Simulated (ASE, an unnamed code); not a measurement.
# Convergence of a linear-scaling basis for CsF-terminated CsHgF3 nanocube (189 atoms)

Wanted: errors and times of a linear-scaling basis for CsF-terminated CsHgF3 nanocube (189 atoms). A setting counts as converged where the r.m.s. difference of forces stays under 1 % of the r.m.s. force.

Calculated with the unnamed code; Kohn-Sham DFT, PBE, PAW (set soft_2), plane waves.

## 1. The structure

The cell holds 189 atoms: 27 Hg, 108 F and 54 Cs. Its edges and angles: a = 25.710 Å, b = 25.710 Å, c = 25.710 Å, α = 90.0°, β = 90.0°, γ = 90.0°. It derives from CsHgF3 (cubic perovskite). Cube of 3 x 3 x 3 octahedra cut from cubic CsHgF3 (a = 4.57 Å) with CsF faces, the 10 outermost Cs removed for neutrality, 12 Å of vacuum; displaced by a Gaussian of 0.05 Å. Vacuum lies along a, b and c.

What the set-up can't give: Beside vacuum, support functions can miss their usual error bounds without a warning. The levels lack spin–orbit coupling, which is large for the heavy elements here.

## 2. Plane-wave single point

The first run fixes the reference, at a cutoff of 420 eV.

The input, input.yaml:

```yaml
crystal:
  lattice:
    - [25.71, 0.0, 0.0]
    - [0.0, 25.71, 0.0]
    - [0.0, 0.0, 25.71]
  atoms:
    - { symbol: Hg, position: [0.32581, 0.32685, 0.32226] }
    - { symbol: F, position: [0.32021, 0.32083, 0.22891] }
    - { symbol: F, position: [0.23329, 0.32242, 0.32213] }
    - { symbol: F, position: [0.32622, 0.23357, 0.32288] }
    - { symbol: Hg, position: [0.31715, 0.32288, 0.50222] }
    - { symbol: F, position: [0.32439, 0.31886, 0.41214] }
    - { symbol: F, position: [0.2306, 0.31987, 0.4976] }
    - { symbol: F, position: [0.31963, 0.23356, 0.50046] }
    - { symbol: Hg, position: [0.32267, 0.3227, 0.67843] }
    - { symbol: F, position: [0.32379, 0.32461, 0.58927] }
    - { symbol: F, position: [0.23462, 0.32026, 0.67702] }
    - { symbol: F, position: [0.32397, 0.23438, 0.67685] }
    - { symbol: F, position: [0.31802, 0.32315, 0.7646] }
    - { symbol: Cs, position: [0.23771, 0.40931, 0.23259] }
    - { symbol: Hg, position: [0.32349, 0.49966, 0.32571] }
    - { symbol: F, position: [0.32276, 0.49954, 0.2342] }
    - { symbol: F, position: [0.2331, 0.50212, 0.32302] }
    - { symbol: F, position: [0.32156, 0.41428, 0.3175] }
    - { symbol: Cs, position: [0.23478, 0.41184, 0.41] }
    - { symbol: Hg, position: [0.32173, 0.49758, 0.50167] }
    - { symbol: F, position: [0.32082, 0.49962, 0.41171] }
    - { symbol: F, position: [0.23557, 0.50112, 0.50034] }
    - { symbol: F, position: [0.32223, 0.41362, 0.50007] }
    - { symbol: Cs, position: [0.23487, 0.41282, 0.58863] }
    - { symbol: Hg, position: [0.32173, 0.49854, 0.67881] }
    - { symbol: F, position: [0.32303, 0.50052, 0.58889] }
    - { symbol: F, position: [0.23359, 0.5037, 0.6805] }
    - { symbol: F, position: [0.32156, 0.41006, 0.67763] }
    - { symbol: Cs, position: [0.23627, 0.41208, 0.76885] }
    - { symbol: F, position: [0.32115, 0.50005, 0.76984] }
    - { symbol: Cs, position: [0.23, 0.5869, 0.23423] }
    - { symbol: Hg, position: [0.32057, 0.6752, 0.32151] }
    [... 151 atom lines left out ...]
    - { symbol: F, position: [0.76731, 0.67572, 0.49636] }
    - { symbol: Cs, position: [0.76635, 0.58836, 0.59121] }
    - { symbol: F, position: [0.76763, 0.67804, 0.67635] }
    - { symbol: Cs, position: [0.76328, 0.58628, 0.76771] }
    - { symbol: Cs, position: [0.77134, 0.76615, 0.41032] }
    - { symbol: Cs, position: [0.76616, 0.76674, 0.5902] }
kpoints:
  mp_grid: { grid: [1, 1, 1] }
hamiltonian:
  xc: pbe
scf:
  occupations: { method: fixed }
output:
  forces: true
  populations: true
  dos:
    method: { smearing: { sigma: 0.1 } }
    de: 0.1
    projected: { site_lists: { Cs: [Cs], F: [F], Hg: [Hg] } }
  eigenvalues: true
```

On the command line:

```sh
$ dft run input.yaml --threads 32 --pin off --max-ram 143360MiB --backend cuda --events-out ev --progress --plain --runs-dir out
```

Numbers of over 12 decimals in the logs are rounded to 6 here.

The program printed:

```text
Engine: dft, aarch64-unknown-linux-gnu
Pseudopotentials: kind: paw
Pseudopotential: Hg, paw, valence charge 20, recommended cutoff 420 eV (normal), Hg.paw
Pseudopotential: F, paw, valence charge 7, recommended cutoff 420 eV (normal), F.paw
Pseudopotential: Cs, paw, valence charge 9, recommended cutoff 420 eV (normal), Cs.paw
[... 5 lines on functional and potentials left out ...]
device memory: the entry about to start is reckoned to put 39.8 GiB on a device that reports 182.5 GiB free
GPU FFT provider: cuFFT
GPU libraries: cuBLAS 13.8.1, cuFFT 12.4.0, cuSOLVER 12.3.2
GPU matrix products: emulated (plane waves: as basis.precision tells), large ones in fixed point in workspaces of 1.00 GiB
Crystal: 189 atoms, lattice volume = 16994.415 Å³
Basis set: ecut = 420 eV, 332077 PW (Γ), exchange–correlation on 360×360×360 points (8 copies of the dense FFT grid, shifted against one another)
Bands: 1080, of which v1, the nominal top of the filled ones, is band 891 counted from 1 (890 counted from 0)
Symmetry: 1 space group operations
Space group: P1 (ITA 1), of the structure as read, at distance tolerance 2.6e-4 Å
k-points: 1
[... 7 lines on functional and potentials left out ...]
Initial density: superposition of atomic densities (neutral atoms: chi_scale 0, normalization atom), corrected by the library's trained network
Initial wavefunctions: pseudopotential atomic-orbital guess
GPU buffer pool allocated for 5832000 grid points (all kernels)
GPU transforms: local potential and band sums: pruned to the plane-wave sphere, on 180×180×180
GPU projectors: on the FFT box's points about the atoms, with room for 1328805 of them (16 bands a pass); a geometry past the room, sums that fail their trial, or a want of GPU memory keeps the tables, and a block in half precision can take them where they are the faster
Functional: x = pbe(κ = 0.804, μ = 0.219515), c = pbe(β = 0.066725)
SCF iter   1: F=—  HF=-766577.164379 eV  |F-HF|=—  |Δ(HF+E_count)|=         —  Δρ=2.24e-3  dr2=3.00e0  ethr=1.77e-3
preconditioner: auto → Resta (q_TF=auto, 1.874 Å⁻¹)  ε∞=2.3  [insulator: Δε(μ)=1.375 eV  Ē_g=8.808 eV  n_scr=1862 (ndim 8)  ℏωp=10.1 eV  f_vac=0.731  ε∞_Penn≈2.3  vacuum switching on, ρ_ref=5.6e-3 e/Å³]
SCF iter   2: F=—  HF=-766576.106686 eV  |F-HF|=—  |Δ(HF+E_count)|=    1.06e0  Δρ=1.74e-3  dr2=5.04e-1  ethr=1.68e-4
SCF iter   3: F=—  HF=-766575.976025 eV  |F-HF|=—  |Δ(HF+E_count)|=   1.31e-1  Δρ=8.60e-4  dr2=1.48e-1  ethr=2.83e-5
SCF iter   4: F=—  HF=-766576.056999 eV  |F-HF|=—  |Δ(HF+E_count)|=   8.10e-2  Δρ=7.96e-3  dr2=1.98e1  ethr=8.30e-6
SCF iter   5: F=—  HF=-766575.947291 eV  |F-HF|=—  |Δ(HF+E_count)|=   1.10e-1  Δρ=3.19e-4  dr2=2.05e-2  ethr=8.30e-6
SCF iter   6: F=—  HF=-766575.962910 eV  |F-HF|=—  |Δ(HF+E_count)|=   1.56e-2  Δρ=2.22e-4  dr2=1.35e-2  ethr=1.15e-6
SCF iter   7: F=—  HF=-766575.972528 eV  |F-HF|=—  |Δ(HF+E_count)|=   9.62e-3  Δρ=1.95e-4  dr2=1.14e-2  ethr=7.55e-7
SCF iter   8: F=—  HF=-766575.952961 eV  |F-HF|=—  |Δ(HF+E_count)|=   1.96e-2  Δρ=1.79e-4  dr2=9.98e-3  ethr=6.38e-7
SCF iter   9: F=—  HF=-766575.960431 eV  |F-HF|=—  |Δ(HF+E_count)|=   7.47e-3  Δρ=1.75e-4  dr2=9.62e-3  ethr=5.60e-7
SCF iter  10: F=—  HF=-766575.966377 eV  |F-HF|=—  |Δ(HF+E_count)|=   5.95e-3  Δρ=1.68e-4  dr2=8.90e-3  ethr=5.40e-7
[...]
SCF iter  16: F=—  HF=-766575.950804 eV  |F-HF|=—  |Δ(HF+E_count)|=   8.69e-3  Δρ=3.73e-5  dr2=4.08e-4  ethr=1.26e-7
SCF iter  17: F=—  HF=-766575.950800 eV  |F-HF|=—  |Δ(HF+E_count)|=   4.39e-6  Δρ=3.09e-5  dr2=2.54e-4  ethr=2.29e-8
SCF iter  18: F=—  HF=-766575.972193 eV  |F-HF|=—  |Δ(HF+E_count)|=   2.14e-2  Δρ=5.52e-5  dr2=8.60e-4  ethr=1.43e-8
SCF iter  19: F=—  HF=-766575.972180 eV  |F-HF|=—  |Δ(HF+E_count)|=   1.30e-5  Δρ=4.31e-5  dr2=5.36e-4  ethr=1.43e-8
SCF iter  20: F=—  HF=-766575.972153 eV  |F-HF|=—  |Δ(HF+E_count)|=   2.70e-5  Δρ=5.38e-6  dr2=8.10e-6  ethr=1.43e-8
SCF iter  21: F=—  HF=-766575.972559 eV  |F-HF|=—  |Δ(HF+E_count)|=   4.06e-4  Δρ=6.55e-6  dr2=4.04e-6  ethr=4.55e-10
SCF iter  22: F=—  HF=-766575.972559 eV  |F-HF|=—  |Δ(HF+E_count)|=   5.43e-7  Δρ=5.32e-6  dr2=2.74e-6  ethr=2.27e-10
SCF iter  23: F=—  HF=-766575.972561 eV  |F-HF|=—  |Δ(HF+E_count)|=   1.29e-6  Δρ=4.10e-6  dr2=2.77e-6  ethr=1.54e-10
SCF iter  24: F=—  HF=-766575.972561 eV  |F-HF|=—  |Δ(HF+E_count)|=   6.53e-8  Δρ=1.17e-6  dr2=2.28e-7  ethr=1.54e-10
SCF iter  25: F=-766575.972561 eV  HF=-766575.972561 eV  |F-HF|=1.16e-9  |Δ(HF+E_count)|=   9.07e-8  Δρ=1.53e-7  dr2=4.45e-9  ethr=5.61e-12
SCF 1 converged in 25 iterations: F = -766575.972561 eV  dr2 = 4.45e-9
  greatest PAW one-centre occupation: 1.000 electrons in one spin orbital (limit 2), on the Hg atom at site 97 (counted from 0), in its partial waves of l = 1
SCF converged after 25 iterations
Free energy (F): -766575.972561 eV
Harris-Foulkes:  -766575.972561 eV  (|F-HF|=1.16e-9)
Internal energy: -766575.972561 eV  (E = F + TS)
E sigma→0 (E₀):  -766575.972561 eV
Fermi energy:    -0.335567 eV
--- Per-component energies (eV) ---
  E_band       = -30549.899170
  E_kinetic    = 46193.680151
  E_local      = -1533701.200594  (includes V_loc(G=0)·N_el)
  E_nonlocal   = 11630.119633
  E_hartree    = 745181.042453
  E_xc         = -23966.746154
  E_vxc        = -24930.069500  (∫ρ·V_xc dr)
  E_paw        = -563739.989035  (= ΣΔE_a)
  E_vpaw       = -20104.757713  (= ΣTr[D̂ρ^β])
  E_aug_tail   = 0.247387  (compensation charges beyond the density's cutoff)
  E_ewald      = 551826.873598
  E_smearing   = -0.000000  (= −TS)
  E_closure    = 0.000000  (closes the sum)
  Σ components = -766575.972561   (vs F -766575.972561, Δ=0.00e0)
--- Forces (eV/Å), atoms counted from 1 ---
[... 189 lines of forces left out ...]
  max |Σ_I F_I| component: 1.16e-4 eV/Å
--- Band table (eV) ---
[... left out ...]
--- Löwdin populations: 189 sites ---
  site symbol       q [e]
[... 189 lines, one an atom, left out ...]
  spilling = 0.005091 (of n_electrons = 1782.000000)
```

Elapsed: 12 s, on 1 × NVIDIA GB200 with 32 threads of Arm Neoverse V2, shared host; peak memory 5.2 GiB.

That memory is the host's; the program planned up to 39.8 GiB on the GPU. Forces of this run were stored rounded, and per-atom blocks of the log weren't kept.

Read from the output:

```
free energy                                      : -766575.9726 eV
free energy per atom                             : -4055.9575 eV/atom
SCF cycles                                       : 25
r.m.s. force component                           : 0.4875 eV/Å
longest force                                    : 3.044 eV/Å
Fermi energy                                     : -0.3356 eV
spacing of highest filled and lowest empty level : 0.0368 eV
spilling of the projection                       : 0.005091
```

Neighbours are counted within 3.77 Å (F-Cs), 2.74 Å (F-Hg).

Length of the force by element and coordination:

| element | coordination | atoms | mean length of the force (eV/Å) | spread | least | most |
| --- | --- | --- | --- | --- | --- | --- |
| Cs | all | 54 | 0.585 | 0.305 | 0.106 | 1.16 |
| Cs | 5 | 22 | 0.905 | 0.123 | 0.642 | 1.16 |
| Cs | 8 | 24 | 0.386 | 0.178 | 0.136 | 0.792 |
| Cs | 12 | 8 | 0.301 | 0.098 | 0.106 | 0.438 |
| F | all | 108 | 0.626 | 0.353 | 0.0902 | 2.03 |
| F | 3 | 6 | 0.968 | 0.0968 | 0.776 | 1.08 |
| F | 4 | 20 | 0.818 | 0.401 | 0.354 | 2.02 |
| F | 5 | 30 | 0.621 | 0.321 | 0.285 | 2.03 |
| F | 6 | 52 | 0.516 | 0.31 | 0.0902 | 1.35 |
| Hg | all | 27 | 1.30 | 0.607 | 0.290 | 3.04 |

Löwdin charges by element (they lack the spilled electrons, 0.048 e an atom on average):

| element | coordination | atoms | mean charge (e) | spread | least | most |
| --- | --- | --- | --- | --- | --- | --- |
| Cs | all | 54 | 0.891 | 0.0335 | 0.821 | 0.926 |
| F | all | 108 | -0.716 | 0.024 | -0.756 | -0.677 |
| Hg | all | 27 | 1.42 | 0.0163 | 1.38 | 1.46 |

States in the cell by windows of 0.5 eV, zero at the Fermi level; some projections on atomic orbitals stand beside the total:

| from (eV) | to (eV) | total | Cs p |
| --- | --- | --- | --- |
| -10 | -9.5 | 62.7 | 61.6 |
| -9.5 | -9 | 40.0 | 39.1 |
| -9 | -8.5 | 90.4 | 87.0 |
| -8.5 | -8 | 57.6 | 51.8 |
| -8 | -7.5 | 50.2 | 32.0 |
| -7.5 | -7 | 55.8 | 25.2 |
| -7 | -6.5 | 67.6 | 13.1 |
| -6.5 | -6 | 59.4 | 2.2 |
| -6 | -5.5 | 103.0 | 3.5 |
| -5.5 | -5 | 26.0 | 0.4 |
| -5 | -4.5 | 60.2 | 0.7 |
| -4.5 | -4 | 53.0 | 0.6 |
| -4 | -3.5 | 181.0 | 1.9 |
| -3.5 | -3 | 129.4 | 1.3 |
| -3 | -2.5 | 95.6 | 0.7 |
| -2.5 | -2 | 31.0 | 0.1 |
| -2 | -1.5 | 35.5 | 0.1 |
| -1.5 | -1 | 10.6 | 0.0 |
| -1 | -0.5 | 22.8 | 0.1 |
| -0.5 | 0 | 7.8 | 0.0 |
| 0 | 0.5 | 4.6 | 0.0 |
| 0.5 | 1 | 5.9 | 0.0 |
| 1 | 1.5 | 17.5 | 0.2 |
| 1.5 | 2 | 19.3 | 0.2 |
| 2 | 2.5 | 51.6 | 0.2 |
| 2.5 | 3 | 48.0 | 0.1 |

The curve was stored every 0.20 eV, coarse against its broadening of 0.1 eV, so these counts are rough.

With fixed occupations the program's Fermi level is the highest filled level.

The stored curve holds about 1240 of the 1782 electrons; the rest, give or take the few that broadening carries across the Fermi level, lie in deeper levels below its range.

Not all projections were asked for or kept, so they needn't add up to the total.

The levels nearest the highest filled one (over half full), pooled over k-points and spins:

| level less the highest filled one (eV) | occupation |
| --- | --- |
| -0.586 | 2 |
| -0.351 | 2 |
| -0.312 | 2 |
| -0.307 | 2 |
| -0.0917 | 2 |
| 0 | 2 |
| 0.0368 | 0 |
| 0.633 | 0 |
| 0.763 | 0 |
| 0.768 | 0 |
| 1.06 | 0 |
| 1.17 | 0 |

Forces differ by site in this geometry: F atoms with 3 neighbours bear 0.97 eV/Å on average, against 0.52 eV/Å for those with 6. Mean Löwdin charges: Cs +0.89, F -0.72, Hg +1.42 e (they miss 0.51 % of the electrons, so they add up to more than the cell's charge).

## 3. Distances and neighbours

These statistics describe the geometry on which the runs were made.

Normalised to the volume that the atoms fill. Pair distribution functions g(r), in bins of 0.2 Å:

| r (Å) | total | F-F | F-Cs | F-Hg | Cs-Cs | Cs-Hg | Hg-Hg |
| --- | --- | --- | --- | --- | --- | --- | --- |
| 2.10 | 0.31 | 0.00 | 0.00 | 1.88 | 0.00 | 0.00 | 0.00 |
| 2.30 | 2.33 | 0.00 | 0.00 | 14.25 | 0.00 | 0.00 | 0.00 |
| 2.50 | 0.15 | 0.00 | 0.00 | 0.93 | 0.00 | 0.00 | 0.00 |
| 2.70 | 0.00 | 0.00 | 0.00 | 0.00 | 0.00 | 0.00 | 0.00 |
| 2.90 | 0.00 | 0.00 | 0.00 | 0.00 | 0.00 | 0.00 | 0.00 |
| 3.10 | 2.03 | 2.75 | 3.47 | 0.00 | 0.00 | 0.00 | 0.00 |
| 3.30 | 4.11 | 5.67 | 6.93 | 0.00 | 0.00 | 0.00 | 0.00 |
| 3.50 | 0.07 | 0.12 | 0.09 | 0.00 | 0.00 | 0.00 | 0.00 |
| 3.70 | 0.01 | 0.00 | 0.00 | 0.00 | 0.00 | 0.16 | 0.00 |
| 3.90 | 0.79 | 0.00 | 0.00 | 0.00 | 0.00 | 9.68 | 0.00 |
| 4.10 | 0.37 | 0.00 | 0.00 | 0.00 | 0.00 | 4.51 | 0.00 |
| 4.30 | 0.02 | 0.04 | 0.00 | 0.00 | 0.06 | 0.00 | 0.23 |
| 4.50 | 1.12 | 1.91 | 0.00 | 0.00 | 4.18 | 0.00 | 7.53 |
| 4.70 | 0.55 | 1.01 | 0.00 | 0.00 | 1.84 | 0.00 | 3.67 |
| 4.90 | 0.10 | 0.00 | 0.00 | 0.62 | 0.00 | 0.00 | 0.00 |
| 5.10 | 1.21 | 0.00 | 0.00 | 7.38 | 0.00 | 0.00 | 0.00 |
| 5.30 | 0.18 | 0.00 | 0.00 | 1.10 | 0.00 | 0.00 | 0.00 |
| 5.50 | 1.46 | 1.82 | 2.66 | 0.00 | 0.00 | 0.00 | 0.00 |
| 5.70 | 1.51 | 1.96 | 2.68 | 0.00 | 0.00 | 0.00 | 0.00 |
| 5.90 | 0.01 | 0.01 | 0.03 | 0.00 | 0.00 | 0.00 | 0.00 |
| 6.10 | 0.00 | 0.00 | 0.00 | 0.00 | 0.00 | 0.00 | 0.00 |
| 6.30 | 0.21 | 0.33 | 0.00 | 0.00 | 0.79 | 0.00 | 1.97 |
| 6.50 | 0.96 | 1.65 | 0.00 | 0.00 | 3.83 | 0.00 | 5.44 |
| 6.70 | 0.20 | 0.08 | 0.00 | 0.94 | 0.17 | 0.00 | 0.20 |
| 6.90 | 0.58 | 0.00 | 0.00 | 3.58 | 0.00 | 0.00 | 0.00 |
| 7.10 | 0.53 | 0.77 | 0.80 | 0.12 | 0.00 | 0.00 | 0.00 |
| 7.30 | 1.10 | 1.49 | 1.86 | 0.00 | 0.00 | 0.06 | 0.00 |
| 7.50 | 0.38 | 0.01 | 0.03 | 0.00 | 0.00 | 4.50 | 0.00 |

Bonds by pair of elements; cutoffs follow the first minimum of g(r), held within bounds set by covalent radii, and pairs that aren't listed don't count as bonded:

| pair A-B | cutoff (Å) | bonds | mean length (Å) | spread (Å) | shortest (Å) | B about A | A about B |
| --- | --- | --- | --- | --- | --- | --- | --- |
| F-Cs | 3.77 | 398 | 3.24 | 0.07 | 3.05 | 3.69 | 7.37 |
| F-Hg | 2.74 | 162 | 2.29 | 0.072 | 2.10 | 1.5 | 6 |

How many atoms have how many bonded neighbours:

| element | mean | 3 | 4 | 5 | 6 | 8 | 12 |
| --- | --- | --- | --- | --- | --- | --- | --- |
| Cs | 7.37 | 0 | 0 | 22 | 0 | 24 | 8 |
| F | 5.18 | 6 | 20 | 30 | 52 | 0 | 0 |
| Hg | 6 | 0 | 0 | 0 | 27 | 0 | 0 |

Bond angles, per cent of each kind in bins of 5°:

| angle (°) | Cs-F-Hg | Cs-F-Cs | F-Hg-F | Hg-F-Hg |
| --- | --- | --- | --- | --- |
| 80–85 | 1.8 | 0.0 | 2.0 | 0.0 |
| 85–90 | 49.2 | 37.1 | 40.2 | 0.0 |
| 90–95 | 47.5 | 29.9 | 34.8 | 0.0 |
| 95–100 | 1.5 | 0.0 | 3.0 | 0.0 |
| 100–105 | 0.0 | 0.0 | 0.0 | 0.0 |
| 105–110 | 0.0 | 0.0 | 0.0 | 0.0 |
| 110–115 | 0.0 | 0.0 | 0.0 | 0.0 |
| 115–120 | 0.0 | 0.0 | 0.0 | 0.0 |
| 120–125 | 0.0 | 0.0 | 0.0 | 0.0 |
| 125–130 | 0.0 | 0.0 | 0.0 | 0.0 |
| 130–135 | 0.0 | 0.0 | 0.0 | 0.0 |
| 135–140 | 0.0 | 0.0 | 0.0 | 0.0 |
| 140–145 | 0.0 | 0.0 | 0.0 | 0.0 |
| 145–150 | 0.0 | 0.0 | 0.0 | 0.0 |
| 150–155 | 0.0 | 0.0 | 0.0 | 0.0 |
| 155–160 | 0.0 | 0.0 | 0.0 | 0.0 |
| 160–165 | 0.0 | 0.0 | 0.0 | 0.0 |
| 165–170 | 0.0 | 0.0 | 0.0 | 0.0 |
| 170–175 | 0.0 | 2.4 | 6.2 | 33.3 |
| 175–180 | 0.0 | 30.6 | 13.8 | 66.7 |

Bond angles (no mean is given where the spread exceeds 20°):

| angle | count | mean (°) | spread (°) |
| --- | --- | --- | --- |
| Cs-F-Hg | 612 | 89.9 | 2.3 |
| Cs-F-Cs | 552 | - | - |
| F-Hg-F | 405 | - | - |
| Hg-F-Hg | 54 | 176 | 2 |

Bond length by coordination (bonds to H left out):

| element | coordination | atoms | mean bond length (Å) |
| --- | --- | --- | --- |
| Cs | 5 | 22 | 3.23 |
| Cs | 8 | 24 | 3.24 |
| Cs | 12 | 8 | 3.24 |
| F | 3 | 6 | 2.94 |
| F | 4 | 20 | 3.00 |
| F | 5 | 30 | 3.03 |
| F | 6 | 52 | 2.92 |

First main peaks of g(r), for some of the pairs, lie near 3.23 Å (F-F), 3.23 Å (F-Cs), 2.28 Å (F-Hg), 4.57 Å (Cs-Cs), 3.96 Å (Cs-Hg) and 4.57 Å (Hg-Hg). With the cutoffs above, 44 % of Cs atoms have 8, 48 % of F atoms have 6 and all Hg atoms have 6 bonded neighbours. The Cs-F-Hg angle averages 90° with a spread of 2°.

(Part 1 of 2 ends here.)

[Logs are printed without paths, hosts, clocks, repeated set-up lines and the standing remarks that a program may print on its own settings, such as how far it seeks lower states.]

[Hosts, paths, dates, database ids (printed as entryN), source tags and the programs' standing remarks are cut or masked in the printed files.]
